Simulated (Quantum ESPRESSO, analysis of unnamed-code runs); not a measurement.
Records of electronic-structure calculations. Some values are withheld and marked by numbers in brackets.

Vibrations at H_O in HfSiO4 (I4_1/amd) from displaced atoms (Quantum ESPRESSO). The cell holds 48 atoms: 8 Hf, 8 Si, 31 O and 1 H. Its edges and angles: a = 8.950 Å, b = 8.950 Å, c = 9.384 Å, α = 58.4°, β = 58.4°, γ = 63.2°. It derives from HfSiO4. Nearest the centre at fractional (0.692, 0.376, 0.308): H23 at 0.20 Å, Si12 at 1.62 Å, Hf3 at 2.17 Å, O28 at 2.31 Å, Hf7 at 2.33 Å, O34 at 2.50 Å, O32 at 2.81 Å, O19 at 2.81 Å. The calculation used Quantum ESPRESSO plane-wave DFT, PBE, GBRV 1.5 PBE potentials; relaxation of all atoms of a defect supercell at fixed charge in a uniform background (and 2 further levels or steps) in Quantum ESPRESSO 7.5 and analysis of the unnamed code runs 0.2.0, with cutoff 612.256 eV, 166 bands, valence H: 1.0, Hf: 12.0, Si: 4.0, O: 6.0 e, potential kinds H: us, Hf: us, Si: us, O: us in one of its runs. The atoms displaced is 4 and the highest modes are [1]. The highest mode lies on are H23, share 1.00. It took 25 runs, 32 min in all on 4 MPI ranks of Arm Neoverse V2, shared host (the runs of this entry). The program's warnings: negative rho. Limits: harmonic modes at zero temperature, one cell at the zone centre, and PBE's own bond lengths, which move frequencies by a few per cent; hydrogen in a bridge or a short hydrogen bond is strongly anharmonic, and modes on the outer displaced atoms depend on the cut.

Fill in the bracketed values.

[1] highest modes (Hf8Si8HO31 (H_O)): 1264, 742, 601, 539 cm⁻¹. The highest mode lies at 1264 cm⁻¹, with a share of 1.00 on H23.

[Hosts, paths, dates, database ids (printed as entryN), source tags and the programs' standing remarks are cut or masked in the printed files.]
